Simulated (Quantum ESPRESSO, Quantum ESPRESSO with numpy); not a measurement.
# GaAs: pressure against V/V0, fitted and tested on a withheld row

System: GaAs, 1 Ga and 1 As in the cell, space group F-43m. Cell as run: a = 4.063, b = 4.063, c = 4.063 Å, angles 60.0, 60.0, 60.0°, 2 atoms. From the study “GaAs: band edges against volume”.

Method: DFT PBE, scalar-relativistic, plane waves, PseudoDojo norm-conserving pseudopotentials, table sr-pbe-0.4.1-standard (Quantum ESPRESSO 7.5). Settings shared by all rows: cutoff 84 Ry, 8×8×8 k-mesh. A parabola through the 5 volumes nearest rest with the conduction minimum at Γ gives dE_g/dlnV = -7.26 eV at V/V0 = 1, and the pressures give a bulk modulus of 61 GPa there, so the gap moves by 120 meV/GPa. Semilocal functionals usually give gaps that are too small, and light masses that are too light along with them. Spin–orbit coupling is left out, which can shift and split bands of the heavier elements.

Symmetry fixes shape and sites; hole masses are thermal values and scatter by a few per cent.

Results; the value marked ? is withheld:

| V/V0 | pressure (GPa) |
| --- | --- |
| 0.88 | 10.65 |
| 0.91 | 7.29 |
| 0.94 | 4.46 |
| 0.96 | 2.82 |
| 0.98 | 1.36 |
| 1 | 0.06 |
| 1.02 | -1.08 |
| 1.04 | ? |
| 1.06 | -2.98 |

**Question.** Choose a law, fit it, and give the withheld pressure (V/V0 = 1.04).

**Law.** The bulk modulus is B = −dP/d ln V, and it changes with volume, so the pressure is fitted as a parabola in u = ln(V/0.98). In symbols, P = c0 + c1 u + c2 u², with pressure in GPa.

**Fit.** Least squares on 8 rows gives c0 = 1.3501, c1 = -68.0867 and c2 = 168.073.

| V/V0 | u | computed | fit | computed − fit |
| --- | --- | --- | --- | --- |
| 0.88 | -0.10763 | 10.65 | 10.625 | 0.025 |
| 0.91 | -0.074108 | 7.29 | 7.319 | -0.029 |
| 0.94 | -0.041673 | 4.46 | 4.479 | -0.019 |
| 0.96 | -0.020619 | 2.82 | 2.825 | -0.005 |
| 0.98 | 0 | 1.36 | 1.350 | 0.010 |
| 1 | 0.020203 | 0.06 | 0.043 | 0.017 |
| 1.02 | 0.040005 | -1.08 | -1.105 | 0.025 |
| 1.06 | 0.078472 | -2.98 | -2.958 | -0.022 |

At V = 0.98, where u = 0, the slope gives B = −dP/d ln V = 68.1 GPa. The fit crosses zero pressure at u = 0.0209, V = 1.001.

**Prediction.** At V/V0 = 1.04, u = 0.059423, so the law predicts -2.102 GPa. The computed value is -2.06 GPa, 0.042 above the prediction. The row lies between fitted rows, so this is an interpolation. The miss is 2.1 times the rms residual of the fit, 0.020.

Wall times in the study that this comes from, which may hold more runs than are used here (Quantum ESPRESSO's pw.x, PBE, GaAs, 2 atoms, cutoff 84 Ry), all on 4 MPI ranks of Intel Xeon at 2.70GHz, shared host:

| run | k-mesh | dense mesh | runs | wall time |
| --- | --- | --- | --- | --- |
| SCF | 6×6×6 | – | 1 | 5 s |
| cell relaxation | 8×8×8 | – | 1 | 52 s |
| SCF | 8×8×8 | – | 10 | 8.9 to 12 s each |
| states at fixed density | 14×14×14 | 14×14×14 | 8 | 18 to 24 s each |
| bands at fixed density | – | – | 17 | 5 to 40 s each |
| states at fixed density | 16×16×16 | 16×16×16 | 1 | 24 s |

Each time is that of one step. Some steps read the files of earlier runs, which need not all be listed here.

[Hosts, paths, dates, database ids (printed as entryN), source tags and the programs' standing remarks are cut or masked in the printed files.]
